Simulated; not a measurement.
# BiSe (Fm-3m): the cell at rest

Aim: bring BiSe (Fm-3m) to small forces and stress, as phonons need.

Calculated with an electronic-structure code; DFT PBEsol, scalar-relativistic, plane waves, PAW; PAW set soft_1.

**1. The starting structure**

The structure is cubic, space group Fm-3m (No. 225). Conventional cell: a = 5.990 Å, b = 5.990 Å, c = 5.990 Å, α = 90.00°, β = 90.00°, γ = 90.00°. Nearest to Bi lie 6 Se at 3.00 Å. Nearest to Se lie 6 Bi at 3.00 Å. Farther neighbours and most contacts between anions are not listed.

**2. Probe on a coarse mesh**

A quick single point on a coarse mesh tells whether the cell has a gap and how far it is from rest, which sets the k mesh and smearing that follow.

input.yaml reads:

```yaml
crystal:
  lattice:
    - [0.0, 2.995, 2.995]
    - [2.995, 0.0, 2.995]
    - [2.995, 2.995, 0.0]
  atoms:
    - { symbol: Bi, position: [0.0, 0.0, 0.0] }
    - { symbol: Se, position: [0.5, 0.5, 0.5] }
kpoints:
  mp_grid: { grid: [6, 6, 6] }
hamiltonian:
  xc: pbesol
  pseudopotentials: { kind: paw, paw: { folder: soft_1 }, xc_functional: pbe }
scf:
  occupations: { method: gaussian, width: 0.1 }
output:
  forces: true
  stress: true
  eigenvalues: true
```

Launch:

```sh
> dft run input.yaml --threads 4 --pin off --max-ram 10240MiB --backend cpu --events-out ev --progress --plain --runs-dir out
```

Numbers of over 12 decimals in the logs are rounded to 6 here.

Output:

```text
Engine: dft, aarch64-unknown-linux-gnu
Pseudopotentials: kind: paw
Pseudopotential: Bi, paw, valence charge 15, recommended cutoff 420 eV (normal), soft_1/Bi.paw
Pseudopotential: Se, paw, valence charge 16, recommended cutoff 420 eV (normal), soft_1/Se.paw
Functional definition: PBEsol
  exchange = pbesol_x
  correlation = pbesol_c
Crystal: 2 atoms, lattice volume = 53.730 Å³
[...]
--- Band table (eV; the first three rows and the last of 16) ---
  k-point 0: bands = [... 12 lower, 7.7533, 7.7533, 7.7533, 13.7206, 13.7206, 13.7206, 16.1365, 16.1365]
  k-point 1: bands = [... 12 lower, 7.8354, 7.8354, 8.0975, 12.3132, 12.6964, 12.6964, 15.9101, 16.7249]
  k-point 2: bands = [... 12 lower, 8.0827, 8.0827, 8.7009, 10.5926, 11.2463, 11.2463, 16.7865, 18.2786]
  k-point 15: bands = [... 12 lower, 4.6529, 5.5748, 7.8326, 12.1190, 14.0596, 15.2511, 15.8542, 18.7790]
[key lines of the parts left out:]
SCF converged after 7 iterations
Free energy (F): -17668.995951 eV
Fermi energy:    11.082022 eV
P = ⅓ Tr σ = 2.6113 GPa (26.113 kbar)
```

Wall time 0.47 s (4 threads of Arm Neoverse V2, shared host); peak memory 0.32 GiB; 1.3 s of CPU time.

This step gave:

| Quantity | Value |
| --- | --- |
| pressure | 2.611 GPa |
| volume per atom | 26.87 Å³ |
| gap on the k-mesh | 0 eV |

The coarse mesh shows no gap and a pressure of 2.6 GPa.

**3. Relaxation**

The cell and atoms are relaxed, since residual forces and stress would shift the frequencies.

input.yaml, the sections that differ from step 2:

```yaml
kpoints:
  mp_grid: { grid: [12, 12, 12] }
output:
  forces: true
  stress: true
  eigenvalues: true
  write_density: true
  write_potential: true
  elf: true
  volumetric_format: npy
relax:
  adjacent_minimum: "off"
  f_tol: 0.005
  max_steps: 80
  cell: { stress_tol: 0.05 }
# crystal, hamiltonian, scf: as in step 2
```

Output:

```text
[...]
Crystal: 2 atoms, lattice volume = 53.730 Å³
Basis set: ecut = 420 eV, 1067 PW (Γ), exchange–correlation on 60×60×60 points (8 copies of the dense FFT grid, shifted against one another)
Bands: 20, of which v1, the nominal top of the filled ones, is band 16 counted from 1 (15 counted from 0)
Symmetry: 48 space group operations
[...]
k-points: 72 of 1728
[...]
SCF iter   1: F=—  HF=-17669.193765 eV  |F-HF|=—  |Δ(HF+E_count)|=         —  Δρ=2.46e-2  dr2=4.49e-1  ethr=3.10e-3  ⟨swp⟩=6.1  Hψ=6970  notcnv=0
[...]
SCF iter   8: F=-17669.035953 eV  HF=-17669.035953 eV  |F-HF|=6.34e-9  |Δ(HF+E_count)|=   3.22e-7  Δρ=3.60e-6  dr2=9.02e-9  ethr=3.23e-10  ⟨swp⟩=11.1  Hψ=11053  notcnv=0
SCF 1 converged in 8 iterations: F = -17669.035953 eV  dr2 = 9.02e-9
  Residual-converged pass: ⟨swp⟩=1.0  Hψ=1729  notcnv=0  max |occ|·‖R‖ = 7.0e-9 eV (tolerance 1.0e-8 eV)  dr2=9.02e-9  dr2_onsite=8.96e-9  max |Δocc| = 1.6e-10
[...]
relax step   1: F+E_penalty+E_count = -17669.03595271 eV  Δ(F+E_penalty+E_count) = +0.000e0 eV  max|allowed force component| = 3.451e-30 eV/Å  Δτ_max = 0.0000 Å  P = +2.432 GPa  Ω = 53.730 Å³  (8 SCF iters, dr2 threshold 1.00e-7 eV, accepted)
Crystal: 2 atoms, lattice volume = 57.434 Å³
Basis set: ecut = 420 eV, 1139 PW (Γ), exchange–correlation on 60×60×60 points (8 copies of the dense FFT grid, shifted against one another)
[...]
iter 1 solved again at ethr=1.86e-5 eV; its pass at ethr=3.10e-3 eV (dr2=5.77e-3 eV) is discarded
[...]
SCF iter   7: F=-17669.039522 eV  HF=-17669.039522 eV  |F-HF|=1.32e-9  |Δ(HF+E_count)|=   1.05e-7  Δρ=4.84e-6  dr2=1.58e-8  ethr=6.45e-10  ⟨swp⟩=10.3  Hψ=11968  notcnv=0
SCF 2 converged in 7 iterations: F = -17669.039522 eV  dr2 = 1.58e-8
[...]
relax step   2: F+E_penalty+E_count = -17669.03952191 eV  Δ(F+E_penalty+E_count) = -3.569e-3 eV  max|allowed force component| = 1.085e-30 eV/Å  Δτ_max = 0.0000 Å  P = -1.841 GPa  Ω = 57.434 Å³  energy of the carried Pulay correction = -2.973e-4 eV  (7 SCF iters, dr2 threshold 2.00e-7 eV, accepted)
Crystal: 2 atoms, lattice volume = 55.778 Å³
[...]
SCF iter   6: F=-17669.050025 eV  HF=-17669.050025 eV  |F-HF|=7.11e-9  |Δ(HF+E_count)|=   1.67e-7  Δρ=7.67e-6  dr2=3.47e-8  ethr=6.45e-10  ⟨swp⟩=9.4  Hψ=11190  notcnv=0
SCF 3 converged in 6 iterations: F = -17669.050025 eV  dr2 = 3.47e-8
relax step   3: F+E_penalty+E_count = -17669.05002478 eV  Δ(F+E_penalty+E_count) = -1.050e-2 eV  max|allowed force component| = 1.611e-30 eV/Å  Δτ_max = 0.0000 Å  P = -0.119 GPa  Ω = 55.778 Å³  energy of the carried Pulay correction = -1.668e-4 eV  (6 SCF iters, dr2 threshold 2.00e-7 eV, accepted)
[...]
relax step   4: F+E_penalty+E_count = -17669.05007255 eV  Δ(F+E_penalty+E_count) = -4.778e-5 eV  max|allowed force component| = 2.827e-30 eV/Å  Δτ_max = 0.0000 Å  P = +0.007 GPa  Ω = 55.667 Å³  energy of the carried Pulay correction = -1.579e-4 eV  (4 SCF iters, dr2 threshold 3.53e-8 eV, accepted)
[...]
SCF iter   6: F=-17669.050231 eV  HF=-17669.050231 eV  |F-HF|=3.64e-12  |Δ(HF+E_count)|=  4.00e-11  Δρ=6.30e-8  dr2=2.10e-12  ethr=1.00e-12  ⟨swp⟩=4.1  Hψ=6469  notcnv=0
SCF 5 converged in 6 iterations: F = -17669.050231 eV  dr2 = 2.10e-12
relax step   5: F+E_penalty+E_count = -17669.05023103 eV  Δ(F+E_penalty+E_count) = -1.585e-4 eV  max|allowed force component| = 2.367e-30 eV/Å  Δτ_max = 0.0000 Å  P = +0.006 GPa  Ω = 55.667 Å³  stress off target by 6.23e-3 GPa  SCF on the basis re-selected at this cell (its energy is not comparable with the rows above)  (6 SCF iters)
basis re-selected at this cell: Δ(F+E_penalty+E_count) = -1.585e-4 eV, ΔP = -0.000 GPa vs the last step (what re-selecting the basis moved, of the pressure what is left beyond the Pulay correction that the steps carried, after the strain that the cell walked since its last selection, with what the two solves' SCF thresholds leave and, on support functions, any second-order correction that the steps lacked; it is no m [...]
SCF converged after 6 iterations
Free energy (F): -17669.050231 eV
[...]
Internal energy: -17669.043975 eV  (E = F + TS)
E sigma→0 (E₀):  -17669.047103 eV
Entropy (-TS):   -0.006256 eV (-3.128 meV/atom)
Fermi energy:    10.376176 eV
[...]
--- Stress (GPa, compression-positive) ---
        0.006230      -0.000000       0.000000
        0.000000       0.006230       0.000000
        0.000000       0.000000       0.006230
  P = ⅓ Tr σ = 0.0062 GPa (0.062 kbar)
--- Band table (eV; the first three rows and the last of 72) ---
  k-point 0: bands = [... 12 lower, 7.3027, 7.3027, 7.3027, 13.0215, 13.0215, 13.0215, 15.6114, 15.6114]
  k-point 1: bands = [... 12 lower, 7.3222, 7.3222, 7.3856, 12.5671, 12.7251, 12.7251, 15.4713, 15.7629]
  k-point 2: bands = [... 12 lower, 7.3824, 7.3824, 7.5947, 11.6724, 12.0610, 12.0610, 15.3789, 16.1818]
  k-point 71: bands = [... 12 lower, 4.7401, 4.7401, 8.3228, 10.2512, 14.0320, 14.0320, 16.4351, 16.4351]
--- Relaxed structure (4 steps of the walk, 4 accepted, 1 SCFs on fresh bases) ---
  F+E_penalty+E_count = -17669.05023103 eV   max|allowed force component| = 2.367e-30 eV/Å   (the final SCF, on the basis selected at the relaxed cell)
  cell:  # Å, volume = 55.6667 Å³
    - [0, 3.030553, 3.030553]
    - [3.030553, 0, 3.030553]
    - [3.030553, 3.030553, 0]
  atoms:
    - { symbol: Bi, position: [0, 0, 0] }
    - { symbol: Se, position: [0.5, 0.5, 0.5] }
```

The job ended after 5.6 s (4 threads; peak memory 0.42 GiB).

Step by step:

| step | energy less that of the first step (eV) | largest force component (eV/Å) | pressure (GPa) | volume (Å³) |
| --- | --- | --- | --- | --- |
| 1 | 0.0000 | 0.0000 | 2.43 | 53.73 |
| 2 | -0.0036 | 0.0000 | -1.84 | 57.43 |
| 3 | -0.0141 | 0.0000 | -0.12 | 55.78 |
| 4 | -0.0141 | 0.0000 | 0.01 | 55.67 |
| 5* | -0.0143 | 0.0000 | 0.01 | 55.67 |

Relaxation steps marked * repeat the geometry before them on a plane-wave basis chosen anew for their cell, so energy and pressure can jump there.

Forces are held to the 48 operations that the run works with; a distortion that breaks them can't arise in this run.

```
conventional cell, symmetrised  before  after  change
                         a (Å)   5.990  6.061  +1.2 %
                         b (Å)   5.990  6.061  +1.2 %
                         c (Å)   5.990  6.061  +1.2 %
              volume (Å³/atom)   26.87  27.83  +3.6 %
```

Final coordinates:

```xyz
2
Lattice="0.0000 3.0306 3.0306 3.0306 0.0000 3.0306 3.0306 3.0306 0.0000" Properties=species:S:1:pos:R:3 pbc="T T T"
Bi    0.0000    0.0000    0.0000
Se    3.0306    3.0306    3.0306
```

Numbers from this step:

```
pressure        : 0.006230 GPa
volume per atom : 27.83 Å³
```

Valence density in the ac plane of the conventional cell at fractional y = 0.000, with atoms of Bi and Se within 0.2 Å of it. It is the smooth field of the valence electrons, not physical close to the nuclei.

Values in e/Å³, 9 rows by 16 columns, each cell a mean:
```
 5  3  1  0  0  0  1  9 14  3  1  0  0  1  2  5
 1  0  0  0  0  0  0  0  0  0  0  0  0  0  0  1
 0  0  0  0  0  0  0  0  0  0  0  0  0  0  0  0
 5  2  0  0  0  0  1  3  4  2  1  0  0  0  1  3
35  6  1  0  0  1  3  6  7  4  1  0  0  1  2 20
 2  1  0  0  0  0  1  2  2  1  0  0  0  0  1  1
 0  0  0  0  0  0  0  0  0  0  0  0  0  0  0  0
 1  1  0  0  0  0  0  1  1  1  0  0  0  0  1  1
 7  4  1  0  0  0  2 16 27  5  1  0  0  1  3  6
```
Columns run along a (6.1 Å), rows up along c (6.1 Å), edges of the conventional cell, whose origin can differ from the input's. Atoms in or near the plane, at fractional coordinates: Bi at (0.00, 0.00), Bi at (0.50, 0.50), Se at (0.50, 0.00), Se at (0.00, 0.50).

ELF in the ac plane of the conventional cell at fractional y = 0.000, with atoms of Bi and Se within 0.2 Å of it. It is the smooth field of the valence electrons, not physical close to the nuclei.

Ten even steps from '_' (0.10) to '@' (0.76), each cell a mean:
```
__::======##@@##::==@@@@++--==--..
--====----**@@@@%%@@@@%%==::====--
====--::..--##@@@@@@%%++::..--====
----::____..--++**++==::____..::--
++++--..____::------::..____::==++
@@%%##--..::--========--..::++%%@@
%%@@@@**::--====----====::==%%@@@@
--##@@##======::__..--==--++@@@@==
..**@@%%======....__--==--**@@%%::
**%%@@##----==--..::====--++@@@@##
@@@@%%++::--==========--::--##@@@@
%%##++::__..----====--::__..--**##
==--::______::--====::..____..--==
==--::..__::++##%%##**--..__::--==
======::::++%%@@@@@@@@##--::--====
..--==----##@@%%**##@@%%++--====::
....======%%@@**..--%%@@++--==--__
```
Columns run along a (6.1 Å), rows up along c (6.1 Å), edges of the conventional cell, whose origin can differ from the input's. Atoms in or near the plane, at fractional coordinates: Bi at (0.00, 0.00), Bi at (0.50, 0.50), Se at (0.50, 0.00), Se at (0.00, 0.50).

Electrostatic potential energy in the ac plane of the conventional cell at fractional y = 0.000, with atoms of Bi and Se within 0.2 Å of it. With pseudopotentials it is smooth inside the atoms' cores, unlike the true potential.

Ten even steps from '0' (-48 eV) to '9' (13 eV), each cell a mean:
```
00489967996899620
13689986667999742
57899998788999976
89999999999999999
99999999899999999
78999987668999998
66899863124899876
97699840002699869
98689730001689769
86799851003799867
67899975346899986
89999998788999999
99999999999999999
78999999899999988
35799987668999864
01589976876899730
00379868996798510
```
Columns run along a (6.1 Å; values clipped at the 3rd and 97th percentile), rows up along c (6.1 Å), edges of the conventional cell, whose origin can differ from the input's. Atoms in or near the plane, at fractional coordinates: Bi at (0.00, 0.00), Bi at (0.50, 0.50), Se at (0.50, 0.00), Se at (0.00, 0.50).

In this step the volume went from 26.87 to 27.83 Å³/atom.

**4. Relaxing to small forces for the phonons**

Phonons need a cell at rest on their own settings, so the relaxation is repeated with tight tolerances on forces and stress on the k mesh and occupations of the first response run.

input.yaml, the sections that differ from step 3:

```yaml
crystal:
  lattice:
    - [0.0, 3.0305531266, 3.0305531266]
    - [3.0305531266, 0.0, 3.0305531266]
    - [3.0305531266, 3.0305531266, 0.0]
  atoms:
    - { symbol: Bi, position: [0.0, 0.0, 0.0] }
    - { symbol: Se, position: [0.5, 0.5, 0.5] }
scf:
  occupations: { method: methfessel_paxton, width: 0.2 }
output:
  forces: true
  stress: true
  eigenvalues: true
relax:
  adjacent_minimum: "off"
  f_tol: 0.001
  max_steps: 60
  cell: { stress_tol: 0.01 }
# kpoints, hamiltonian: as in step 3
```

Output:

```text
[...]
Crystal: 2 atoms, lattice volume = 55.667 Å³
Basis set: ecut = 420 eV, 1067 PW (Γ), exchange–correlation on 60×60×60 points (8 copies of the dense FFT grid, shifted against one another)
Bands: 20, of which v1, the nominal top of the filled ones, is band 16 counted from 1 (15 counted from 0)
Symmetry: 48 space group operations
[...]
k-points: 72 of 1728
[...]
k-point 71: bands = [... 12 lower, 4.7424, 4.7424, 8.3262, 10.2556, 14.0367, 14.0367, 16.4399, 16.4399]
--- Relaxed structure (3 steps of the walk, 3 accepted, 1 SCFs on fresh bases) ---
[...]
cell:  # Å, volume = 55.6522 Å³
    - [0, 3.030289, 3.030289]
    - [3.030289, 0, 3.030289]
    - [3.030289, 3.030289, 0]
  atoms:
    - { symbol: Bi, position: [0, 0, 0] }
    - { symbol: Se, position: [0.5, 0.5, 0.5] }
[key lines of the parts left out:]
SCF converged after 6 iterations
Free energy (F): -17669.047173 eV
Fermi energy:    10.389057 eV
P = ⅓ Tr σ = 0.0001 GPa (0.001 kbar)
```

The job ended after 3.9 s (4 threads; peak memory 0.42 GiB).

Little changed from the start: no atom moved by 0.005 Å and no cell edge by 0.1 %.

Numbers from this step:

```
pressure : 5.43e-5 GPa
```

The forces vanish by symmetry and the pressure is 0.000 GPa, within the tolerances set. The cell now holds 27.83 Å³/atom.

**5. Results**

```yaml
space_group_after_relaxation_within_0p01_a: Fm-3m
lattice_constant_a: 6.061 Å
lattice_constant_b: 6.061 Å
lattice_constant_c: 6.061 Å
volume_per_atom: 27.8 Å³
```

In words: The forces vanish by symmetry and the pressure is 0.000 GPa, within the tolerances set. The cell now holds 27.83 Å³/atom. The relaxation keeps the symmetry of its start, so it says nothing on stability against lower symmetry. The runs are without spin polarisation, although the cell has an odd electron count. Spin-orbit coupling is left out, which can matter for the heavy elements here. The PAW files were made for PBE and serve the other functionals too.

[Logs are printed without paths, hosts, clocks, repeated set-up lines and the standing remarks that a program may print on its own settings, such as how far it seeks lower states.]

[Hosts, paths, dates, database ids (printed as entryN), source tags and the programs' standing remarks are cut or masked in the printed files.]
